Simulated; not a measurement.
# AlN (F-43m): V_Al-Bi_N, q = +1, part 2 of 2

How does the lattice of AlN (F-43m) respond to V_Al-Bi_N at charge +1, and which states lie at the filling edge? The model is a cell of 54 host atoms with 1 site emptied and Bi put on another atom's site.

Plane-wave PAW DFT, r2SCAN; relaxation and single points of a defect supercell at fixed charge in a uniform background.

So far: The structure; Relaxation, r2SCAN.

## 3. Levels and charges at this geometry

Level of this step: plane-wave PAW DFT, r2SCAN; single point of a charged defect supercell on the structure relaxed with r2SCAN; PAW set soft_1.

Defect states can disperse in a cell of this size, so the energy is taken again at a 2×2×2 shifted mesh, on the relaxed structure. This run also reports how far each state near the gap is spread, and the spin density at the nuclei.

The sampling is now a 2×2×2 shifted mesh.

qp1_M2.point/input.yaml

```yaml
crystal:
  checkpoint: "../qp1_M2.relax.run"
  host: checkpoint
total_charge: 1
basis:
  ecutwfc: 500
  xc_grid: 2
hamiltonian:
  xc: r2scan
  pseudopotentials: { kind: paw, paw: { folder: soft_1 } }
kpoints:
  mp_grid: { grid: [2, 2, 2], shift: [0.5, 0.5, 0.5] }
magnetization:
  spin_polarized: true
  initial_magnetization: 2
  spin_locking: { lock_magnetization: hard }
scf:
  occupations: { method: fermi_dirac, width: 0.01 }
  max_iter: 80
output:
  forces: true
  eigenvalues: true
  charged_corrections:
    epsilon: 4.64
    static_epsilon: 8.51
    defect_position: [0.375, 0.541667, 0.708333]
  eigenstates: { localisation: true }
  populations: true
  efg: {}
  band_densities: [{ bands: [v1, v1] }, { bands: [c1, c1] }]
  write_density: true
  write_potential: true
  volumetric_format: npy
checkpoint:
  read: "../qp1_M2.relax.run"
  write: "../qp1_M2.point.run"
  compress: false
  write_wavefunctions: false
  write_every: 100000
```

Command:

```bash
dft run input.yaml --threads 4 --pin off --max-ram 7536MiB --backend cpu --events-out ev --progress --plain --runs-dir out
```

Numbers of over 12 decimals in the logs are rounded to 6 here.

Log:

```text
[...]
crystal.checkpoint: the structure is that of <dir>, a `relax` run, at its step 38: its result, under r2scan at a charge of 1 e; 53 atoms read, 0 with a starting moment; crystal.structure_sha256 for this input is
Bi: output.efg is read without spin–orbit coupling, which moves field gradients at and beside such atoms by some per cent and up to a factor of two; PAW files take it under magnetization.noncollinear and magnetization.spin_orbit
[...]
Crystal: 53 atoms, lattice volume = 563.102 Å³
Basis set: ecut = 500 eV, 14331 PW (Γ), exchange–correlation on 144×144×144 points (8 copies of the dense FFT grid, shifted against one another)
Bands: 165, of which v1, the nominal top of the filled ones, is band 111 counted from 1 (110 counted from 0)
Symmetry: 1 space group operations
[...]
k-points: 4 of 8 (time reversal used)
[...]
Stability of the state it starts from, as read at its close in the collinear treatment: not read, because the mixer in use, unlike msr1, does not test its closes by its own steps (another_mixer); its run was given moments
Starting moments: Σ|m| = 2 μB on 53 of 53 sites; this step starts from the density that it was given
[...]
SCF iter  10: F=-36554.342005 eV  HF=-36554.342005 eV  |F-HF|=6.05e-9  |Δ(HF+E_count)|=   4.15e-8  Δρ=1.28e-6 (↑1.28e-6 ↓1.23e-6)  dr2=3.59e-8  dr2_τ=2.17e-10  dr2_m=3.52e-10  M=2.000 μB ∫|m|=2.168 μB  ethr=4.50e-11  ⟨swp⟩=16.5  Hψ=8610  notcnv=0
SCF 1 converged in 10 iterations: F = -36554.342005 eV  dr2 = 3.59e-8
[...]
this state was not tested for a lower state beside it, because the mixer in use, unlike msr1, does not test its closes by its own steps (another_mixer; see scf.mixing.algorithm and scf.lower_state_search)
SCF converged after 10 iterations
Magnetization: 2.0000 μB (112.0000 up, 110.0000 down)
Absolute magnetization: 2.1773 μB (∫|ρ↑−ρ↓|, with the PAW one-centre terms)
[...]
Per-site moments (μB) at R_I (Å): [(8.252950036649339e-5, 0.780083), (0.00111195, 0.776435), (0.000253811, 0.779134), [... 50 left out ...]
Free energy (F): -36554.342005 eV
[...]
Internal energy: -36554.342005 eV  (E = F + TS)
E sigma→0 (E₀):  -36554.342005 eV
Fermi energy:    9.994457 (↑ 10.111422, ↓ 8.578911) eV
[...]
--- Forces (eV/Å), atoms counted from 1 ---
  atom   1  Al     0.04048949     0.03389681     0.04596609
  atom   2  N     -0.03911365    -0.04481566    -0.04354783
  [... 5 atoms left out ...]
  atom   8  N     -0.05173427    -0.00394733    -0.02561223
  [... 9 atoms left out ...]
  atom  18  N     -0.11308903    -0.04018816     0.18308806
  [... 6 atoms left out ...]
  atom  25  Al     0.00819943     0.03239151    -0.02290547
  atom  26  N     -0.05043025    -0.06666664     0.00568482
  [... 2 atoms left out ...]
  atom  29  Al     0.04236755    -0.01704428     0.02978133
  atom  30  Bi    -0.02927761     0.05647408     0.00083934
  [... 3 atoms left out ...]
  atom  34  N      0.19468974    -0.01207352    -0.13851585
  atom  35  N     -0.07209006    -0.11359808    -0.07616882
  [... 9 atoms left out ...]
  atom  45  N     -0.04032132    -0.00493241    -0.03779560
  atom  46  Al    -0.00659280     0.02533313     0.01445922
  [... 7 atoms left out ...]
  max |Σ_I F_I| component: 3.61e-2 eV/Å
--- PAW observables at the nuclei: V_zz in 10²¹ V/m², potentials from the cell's mean, atoms counted from 1 ---
  [... 14 lines on atoms farther from the defect left out ...]
  atom   8  N  V_zz =    +1.283992   η = 0.2771   by run symmetry: allowed
            electrostatic potential = -516.758912 V   contact ρ = 1411.259192 e/Å³   contact ρ_s (e/Å³): all electrons +0.057009, valence +0.059923
  [... 18 lines on atoms farther from the defect left out ...]
  atom  18  N  V_zz =    +4.107373   η = 0.0183   by run symmetry: allowed
[...]
atom  25  Al V_zz =    +5.495858   η = 0.2505   by run symmetry: allowed
[...]
atom  26  N  V_zz =    -0.388318   η = 0.6732   by run symmetry: allowed
[...]
atom  29  Al V_zz =    +4.169964   η = 0.1104   by run symmetry: allowed
[...]
atom  30  Bi V_zz =   +42.717836   η = 0.7769   by run symmetry: allowed
[...]
atom  34  N  V_zz =    +4.091414   η = 0.0178   by run symmetry: allowed
[...]
atom  35  N  V_zz =    +2.381815   η = 0.1245   by run symmetry: allowed
[...]
atom  45  N  V_zz =    +1.280786   η = 0.2961   by run symmetry: allowed
[...]
atom  46  Al V_zz =    +5.516347   η = 0.2468   by run symmetry: allowed
[...]
--- Charged-cell corrections in eV (Makov–Payne, q = +1.000 e, ε = 4.640 of the electrons, 8.510 with the ions) ---
[...]
E_corr1          = +0.542727  (monopole, q²α_M/2εL)
  F Makov-Payne    = n/a  (the rows are of the electrons' constant alone; dft place-levels tells what screens the charge)
[...]
--- Band table (eV; the first three rows and the last of 8) ---
[...]
[... further k-points left out ...]
--- Löwdin populations: 53 sites ---
  site symbol       q [e]    m [muB]
     0     Al      1.8755     0.0004
     1      N      6.0414     0.0017
  [... 5 atoms left out ...]
     7      N      6.0218     0.0040
  [... 9 atoms left out ...]
    17      N      5.9730     0.1301
  [... 6 atoms left out ...]
    24     Al      2.0538     0.2034
    25      N      6.0353     0.0325
  [... 2 atoms left out ...]
    28     Al      2.1221     0.2908
    29     Bi     13.9380     0.3090
  [... 3 atoms left out ...]
    33      N      5.9729     0.1372
    34      N      6.0033     0.2619
  [... 9 atoms left out ...]
    44      N      6.0217     0.0040
    45     Al      2.0539     0.2031
  [... 7 atoms left out ...]
  spilling = 0.007891 (of n_electrons = 222.000000)
--- Band densities, each state counted as filled ---
  window                                       electrons  max residual (eV)  cut levels
  bands: [v1, v1]                    1.000000 + 1.000000             2.2e-4           0
  bands: [c1, c1]                    1.000000 + 1.000000             1.9e-4           0
```

Wall time 1.9 min (4 threads of Arm Neoverse V1, shared host); peak memory 3 GiB; 7.3 min of CPU time.

The column dr2 measures how far the density is from self-consistency, as an energy; F and HF (Harris–Foulkes) agree once it is small.

Under r2SCAN at a 2×2×2 shifted mesh the largest force component on this structure is 0.19 eV/Å, so it isn't at rest in these settings.

States next to the filling edge at the first k-point, on the run's own zero (eigenstates.tsv). The participation number counts the atoms that a state is spread over, of 53; bands count from 0.

| spin | band | energy (eV) | occupation | participation | largest share on | share |
| --- | --- | --- | --- | --- | --- | --- |
| down | 104 | 6.723 | 1.00 | 25.4 | N37 | 0.08 |
| down | 105 | 6.740 | 1.00 | 30.3 | N35 | 0.06 |
| down | 106 | 6.778 | 1.00 | 23.2 | N49 | 0.08 |
| down | 107 | 6.802 | 1.00 | 12.2 | N35 | 0.22 |
| down | 108 | 6.976 | 1.00 | 26.3 | N43 | 0.06 |
| down | 109 | 7.000 | 1.00 | 24.7 | N35 | 0.07 |
| down | 110 | 10.684 | 0.00 | 12.5 | Bi30 | 0.17 |
| down | 111 | 10.958 | 0.00 | 11.7 | Bi30 | 0.21 |
| down | 112 | 11.237 | 0.00 | 9.7 | Bi30 | 0.24 |
| down | 113 | 12.159 | 0.00 | 43.9 | Al46 | 0.04 |
| down | 114 | 12.250 | 0.00 | 43.2 | Al25 | 0.05 |
| up | 106 | 6.714 | 1.00 | 30.2 | N37 | 0.05 |
| up | 107 | 6.723 | 1.00 | 27.1 | N35 | 0.07 |
| up | 108 | 6.952 | 1.00 | 25.0 | N43 | 0.07 |
| up | 109 | 6.965 | 1.00 | 24.6 | N53 | 0.07 |
| up | 110 | 9.531 | 1.00 | 11.7 | Bi30 | 0.15 |
| up | 111 | 9.827 | 1.00 | 11.2 | Bi30 | 0.20 |
| up | 112 | 10.813 | 0.00 | 9.7 | Bi30 | 0.23 |
| up | 113 | 11.944 | 0.00 | 34.3 | Al25 | 0.08 |
| up | 114 | 12.137 | 0.00 | 42.0 | Al46 | 0.05 |
| up | 115 | 12.149 | 0.00 | 46.0 | Bi30 | 0.04 |
| up | 116 | 12.467 | 0.00 | 29.3 | Bi30 | 0.11 |

Under r2SCAN at the first k-point of a 2×2×2 shifted mesh, the highest filled state is spin up, spread over 11 of 53 atoms, and the lowest empty one, 0.86 eV above it, is spin down, spread over 12 of 53 atoms.

Löwdin populations of the atoms near the centre, and their excess over far atoms of the same element, which can also hold differences between inequivalent host sites (the log counts sites from 0):

| atom | distance from the centre (Å) | electrons | excess |
| --- | --- | --- | --- |
| Bi30 | 0.54 | 13.938 | - |
| N18 | 2.53 | 5.973 | -0.069 |
| Al25 | 2.54 | 2.054 | 0.179 |
| N34 | 2.54 | 5.973 | -0.069 |
| Al29 | 2.54 | 2.122 | 0.247 |
| Al46 | 2.54 | 2.054 | 0.179 |
| N35 | 2.56 | 6.003 | -0.039 |
| N45 | 3.22 | 6.022 | -0.020 |

The largest moments in the atoms' spheres: N35 0.19, N34 0.11, Bi30 0.10, N18 0.10, N12 0.04, N28 0.04 μB.

Contact couplings A = (2/3) μ0 ge μB gN μN ρs / (2S h), for each element's most abundant magnetic isotope:

| atom | isotope | distance from the centre (Å) | contact spin density (e/Å³) | A (MHz) |
| --- | --- | --- | --- | --- |
| Bi30 | 209Bi | 0.54 | 117 | 6356.0 |
| Al29 | 27Al | 2.54 | 1.35 | 116.2 |
| Al25 | 27Al | 2.54 | 0.817 | 70.5 |
| Al46 | 27Al | 2.54 | 0.814 | 70.3 |
| N35 | 14N | 2.56 | 1.26 | 30.1 |
| N34 | 14N | 2.54 | 0.673 | 16.1 |
| N18 | 14N | 2.53 | 0.666 | 16.0 |
| Al11 | 27Al | 4.97 | 0.144 | 12.4 |
| Al27 | 27Al | 4.97 | 0.138 | 11.9 |
| N12 | 14N | 3.29 | 0.411 | 9.8 |

Spin density in the bc plane at fractional x = 0.375, through the centre, with atoms of Al and N and Bi within 0.45 Å of it.

Values in e/Å³, 13 rows by 16 columns, each cell a mean:
```
0.00 0.00 0.00 0.01 0.03 0.04 0.03 0.01 0.00 0.00 0.00 0.00 0.00 0.00 0.00 0.00
0.00 0.00 0.00 0.01 0.04 0.07 0.05 0.03 0.02 0.00 0.00 0.00 0.01 0.01 0.00 0.00
0.01 0.01 0.02 0.01 0.04 0.07 0.03 0.00 0.03 0.04 0.01 0.09 0.09 0.03 0.02 0.01
0.01 0.01 0.02 0.01 0.03 0.08 0.07 0.01 0.01 0.02 0.03 0.02 0.12 0.02 0.01 0.01
0.00 0.00 0.00 0.00 0.00 0.02 0.08 0.07 0.03 0.02 0.02 0.03 0.00 0.00 0.00 0.00
0.00 0.00 0.00 0.00 0.00 0.00 0.01 0.04 0.05 0.03 0.01 0.00 0.00 0.00 0.00 0.00
0.00 0.00 0.00 0.00 0.00 0.00 0.02 0.01 0.01 0.01 0.00 0.03 0.03 0.00 0.00 0.00
0.00 0.00 0.00 0.00 0.00 0.00 0.01 0.03 0.00 0.00 0.00 0.04 0.07 0.01 0.00 0.00
0.00 0.00 0.00 0.00 0.00 0.00 0.01 0.01 0.00 0.00 0.00 0.00 0.01 0.01 0.00 0.00
0.00 0.00 0.00 0.00 0.00 0.00 0.01 0.00 0.00 0.00 0.00 0.00 0.00 0.00 0.01 0.01
0.01 0.00 0.00 0.00 0.00 0.00 0.01 0.01 0.00 0.00 0.00 0.00 0.00 0.00 0.00 0.01
0.00 0.01 0.02 0.00 0.00 0.00 0.01 0.01 0.00 0.00 0.00 0.00 0.00 0.00 0.00 0.00
0.00 0.01 0.01 0.00 0.00 0.00 0.01 0.01 0.00 0.00 0.00 0.00 0.00 0.00 0.00 0.00
```
Columns run along b (9.3 Å), rows up along c (9.3 Å). Atoms in or near the plane, at fractional coordinates: Al at (0.00, 0.00), N at (0.08, 0.08), Al at (0.00, 0.33), N at (0.08, 0.42), Al at (0.00, 0.67), N at (0.08, 0.75), Al at (0.32, 0.02), N at (0.41, 0.08), Al at (0.33, 0.33), N at (0.41, 0.41), Al at (0.33, 0.66), Bi at (0.61, 0.68), Al at (0.67, 0.00), N at (0.75, 0.08) and more.

Valence density in the bc plane at fractional x = 0.375, through the centre, with atoms of Al and N and Bi within 0.45 Å of it. It is the smooth field of the valence electrons, not physical close to the nuclei.

Ten steps, logarithmic in the rise over the least value, from '_' (0.1 e/Å³) to '@' (6.8 e/Å³), each cell a mean:
```
__..::------::..____::------::::____..::------::..__
::::::..........................::::::::::........::
====--::..____......::::....__..::--====--::____..--
++****==::..____....::::::::::..::==++****==::....--
++####**==::..........::--======--==**####**==::..--
++##%%%%**==::......::::==**####++==++######++--::--
--++####**++--....::::::==##%%@@%%**==++****++==::..
..--++++++==--..__..::::==**%%@@@@%%++--======--::__
__..::------::..__..::::--==##@@@@%%**--::::::::..__
::::::............::::::::--==**%%##**==..____....::
====--::..__..::--====--::..::--++++++--::______..--
++****==::....::==++**++--::....--==++==--::____..--
++####**==::..::==**####++--::..::==++****==::....--
++##%%##**==::::==**##%%##++--::::==**####**==::..--
==++####**++--..::==**####**==::..--++######++--....
..--++++++==--____::==++++++==::__..--++****++==..__
__..::------::..____::--------::____..----====--::__
::::::........::::::::::..........::::::::::::::::::
====--::..__..::--====--::____..::======--..____..--
++**++==::....::==++**++==::__..--==****++--..__..--
++####**==::..::==**####**==::..--++**####++--....--
++##%%##**==::::--++##%%##++--::::==**##%%##++--::--
==++####**++::..::==**####**==::..--++**####++--::..
..--++++++==--____::==++++++==::____--==++++++--..__
```
Columns run along b (9.3 Å), rows up along c (9.3 Å). Atoms in or near the plane, at fractional coordinates: Al at (0.00, 0.00), N at (0.08, 0.08), Al at (0.00, 0.33), N at (0.08, 0.42), Al at (0.00, 0.67), N at (0.08, 0.75), Al at (0.32, 0.02), N at (0.41, 0.08), Al at (0.33, 0.33), N at (0.41, 0.41), Al at (0.33, 0.66), Bi at (0.61, 0.68), Al at (0.67, 0.00), N at (0.75, 0.08) and more.

Electrostatic potential energy in the bc plane at fractional x = 0.375, through the centre, with atoms of Al and N and Bi within 0.45 Å of it. With pseudopotentials it is smooth inside the atoms' cores, unlike the true potential.

Ten even steps from '_' (-34 eV) to '@' (11 eV), each cell a mean:
```
@@**##@@@@@@****%%##**%%@@@@%%**##@@##**%%@@@@##**%%
******@@@@@@%%##++++**%%@@@@@@%%********%%@@@@@@##**
####%%@@@@@@@@@@%%####%%@@@@@@@@%%######%%@@@@@@@@%%
%%**##@@@@@@@@@@@@@@@@@@@@@@@@@@@@@@##**##@@@@@@@@@@
%%--..++@@@@@@@@@@@@@@@@%%##**##%%@@##::::**@@@@@@@@
%%==__..**%%%%%%%%@@@@@@##--....==##%%==..--########
****==::++##******##@@@@**..______--##%%++++##******
%%**####%%##**####**##@@##--________==%%@@@@%%**##@@
@@**##@@@@%%**##%%##**%%%%**..______::##@@@@@@##**%%
******%%@@@@##********%%@@%%**::____::**@@@@@@@@##**
######@@@@@@@@%%##**##%%@@@@@@##++==++%%@@@@@@@@@@%%
%%**##@@@@@@@@@@@@##**%%@@@@@@@@%%%%%%%%@@@@@@@@@@@@
##--::++@@@@@@@@@@**::--##@@@@@@@@@@##++**@@@@@@@@@@
%%--__..**%%####%%##..__--%%%%####%%**::..**%%######
****==::++##******##++::--####******##==::==##******
##**##%%%%##**%%@@########%%##**%%%%**##****%%**##@@
@@**##@@@@@@**##@@%%**%%@@@@%%**%%@@##**%%@@@@##**%%
******%%@@@@%%********##@@@@@@##**##****%%@@@@@@##**
##**##@@@@@@@@%%##**##%%@@@@@@@@%%##**##%%@@@@@@@@%%
%%**##@@@@@@@@@@@@##**%%@@@@@@@@@@@@####%%@@@@@@@@@@
##--::++@@%%%%%%@@**::::**@@@@@@@@%%++..--%%@@@@@@@@
%%--__..**##****####::__::##%%####%%++..__==%%######
****==--++****####****----**##******##++::==##******
##**%%%%%%##**%%@@####%%%%%%##**@@@@**##%%%%%%**##@@
```
Columns run along b (9.3 Å; values clipped at the 3rd and 97th percentile), rows up along c (9.3 Å). Atoms in or near the plane, at fractional coordinates: Al at (0.00, 0.00), N at (0.08, 0.08), Al at (0.00, 0.33), N at (0.08, 0.42), Al at (0.00, 0.67), N at (0.08, 0.75), Al at (0.32, 0.02), N at (0.41, 0.08), Al at (0.33, 0.33), N at (0.41, 0.41), Al at (0.33, 0.66), Bi at (0.61, 0.68), Al at (0.67, 0.00), N at (0.75, 0.08) and more.

From the caveats of place-levels on the r2SCAN run of this state at a 2×2×2 shifted mesh, each cut to its opening words:

- charge +1 (2 μB): it parts from the run at its places by a charge that spreads by about 1.9 Å along one vector (1.3 Å or more is wide), by its potential at epsilon 4.64, taken [...]
- charge +1 (2 μB): its displacements don't fall off away from the defect: farther atoms stand 0.014 Å off the host's places
- charge +1 (2 μB): flagged: stability check not made

## 4. Results

```yaml
charge: +1
total_moment: 2.00 μB, locked in the input
energy_gained_in_the_first_finished_relaxation_of_this_state_as_set_up: 20.50 eV, from the randomly displaced start
largest_displacement_from_the_ideal_sites: 1.48 Å
atoms_nearest_to_the_centre: Bi 0.54, N 2.53, Al 2.54, N 2.54, Al 2.54, Al 2.54, N 2.56 Å
correction_by_place_levels_image_charge_and_alignment_r2scan: 0.66 eV
highest_filled_state_at_the_first_k_point: spin up, spread over 11 of 53 atoms
lowest_empty_state_at_the_first_k_point: 0.86 eV above it, spin down, spread over 12 of 53 atoms
```

At charge +1 the cell relaxes by 20.50 eV from its start (a figure that depends in part on that start) in its first finished relaxation; after the last one (r2SCAN) atoms stand up to 1.48 Å from the ideal sites; at the first k-point the highest filled state is spread over 11 of 53 atoms and the lowest empty one lies 0.86 eV above it. place-levels (r2SCAN) holds charge +1 at 2 μB (lowest) and 0 μB (0.25 eV over the lowest), and puts (+1/0) at 3.00 eV above the valence top, with a gap of 3.92 eV. The energy fell by 20.504 eV from the randomly displaced start; against the sites as typed, Bi30 ends farthest off, by 1.48 Å, once the mean shift is taken out. Against a neutral run at the same places, place-levels reads the difference in charge as wide (1.91 Å where it is widest against the cell, wide from 1.31 Å); the carrier so read can be that of either run. What this leaves open: r2SCAN makes the gap too small and tends to spread out bound carriers; spin–orbit coupling, which can matter with heavy atoms, is left out; force components of up to 0.19 eV/Å remain in a run at the final settings.

[Logs are printed without paths, hosts, clocks, repeated set-up lines and the standing remarks that a program may print on its own settings, such as how far it seeks lower states.]

[Hosts, paths, dates, database ids (printed as entryN), source tags and the programs' standing remarks are cut or masked in the printed files.]

[A defect's name tells the site on which it was built; relaxed atoms can leave that site.]

[For some hosts the program warned that the k-mesh of the response run may be too coarse for force constants and the static dielectric constant; such warnings are not shown here.]
